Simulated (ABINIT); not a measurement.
Two runs on KI (Pm-3m).

Symmetry: Pm-3m, No. 221, cubic system. The conventional cell has a = 4.291 Å, b = 4.291 Å, c = 4.291 Å, α = 90.00°, β = 90.00°, γ = 90.00°. K has 8 I at 3.72 Å nearest. Nearest to I lie 8 K at 3.72 Å. Farther neighbours and most contacts between anions are not listed.

```xyz
2
Lattice="4.2912 0.0000 0.0000 0.0000 4.2912 0.0000 0.0000 0.0000 4.2912" Properties=species:S:1:pos:R:3 pbc="T T T"
K     0.0000    0.0000    0.0000
I     2.1456    2.1456    2.1456
```

The cell and positions are those that the Materials Project relaxed with its own functionals (PBE, PBE+U or r2SCAN), kept fixed. This is not the form that KI usually takes at ambient conditions. Spin-orbit coupling is left out unless a run names it.

The first (ABINIT, G0W0 on LDA, norm-conserving files, 2×2×2 mesh, 60 bands, screening to 106.1 eV, Godby-Needs plasmon pole) moved the gap on the mesh from 2.98 eV to 4.85 eV.

**Question.** What gap does the second give (ABINIT, evGW0 on LDA, norm-conserving files, 2×2×2 mesh, 60 bands, screening to 106.1 eV, Godby-Needs plasmon pole, carried to self-consistency)?

5.15 eV, that is +0.30 eV from the first. Updating the levels in G widens the gap a little.

The 2×2×2 mesh is coarse for this cell, which bears on the long-range parts of exchange and screening.

The many-body steps are scalar-relativistic: spin-orbit coupling is not in them.

Wall times in the study that this comes from, which may hold more runs than are used here (ABINIT, LDA, KI, 2 atoms, cutoff 32 Ha), all on 4 MPI ranks of Arm Neoverse N1, shared host:

| run | k-mesh | bands | screening cutoff | frequencies | runs | wall time |
| --- | --- | --- | --- | --- | --- | --- |
| SCF | 6×6×6 | – | – | – | 1 | 19 s |
| states at fixed density | 2×2×2 | 66 | – | – | 1 | 14 s |
| screening | 2×2×2 | 60 | 3.9 Ha | plasmon pole | 1 | 5.9 s |
| G0W0 self-energy | 2×2×2 | 60 | 3.9 Ha | plasmon pole | 1 | 6.5 s |
| evGW0 self-energy, one cycle | 2×2×2 | 60 | 3.9 Ha | plasmon pole | 3 | 19 s each |

Each time is that of one step. Some steps read the files of earlier runs, which need not all be listed here.

[Paths, hosts, dates, memory and timing lines, banners, echoed tables and standing remarks are left out of the program output.]

[Logs are printed without paths, hosts, clocks, repeated set-up lines and the standing remarks that a program may print on its own settings, such as how far it seeks lower states.]

[Runs of the session that timed out or met a known fault of the program may be left out.]

[Hosts, paths, dates, database ids (printed as entryN), source tags and the programs' standing remarks are cut or masked in the printed files.]

[G0W0 gaps are taken among the corrected bands and points alone; a level outside them can change the order at an edge.]

[Where the unnamed code stands beside ABINIT at settings called matched, ABINIT's density can come from a denser mesh and the files from another edition; pairs whose starting gaps differed by over 0.03 eV were left out, so agreement reads better than it is.]
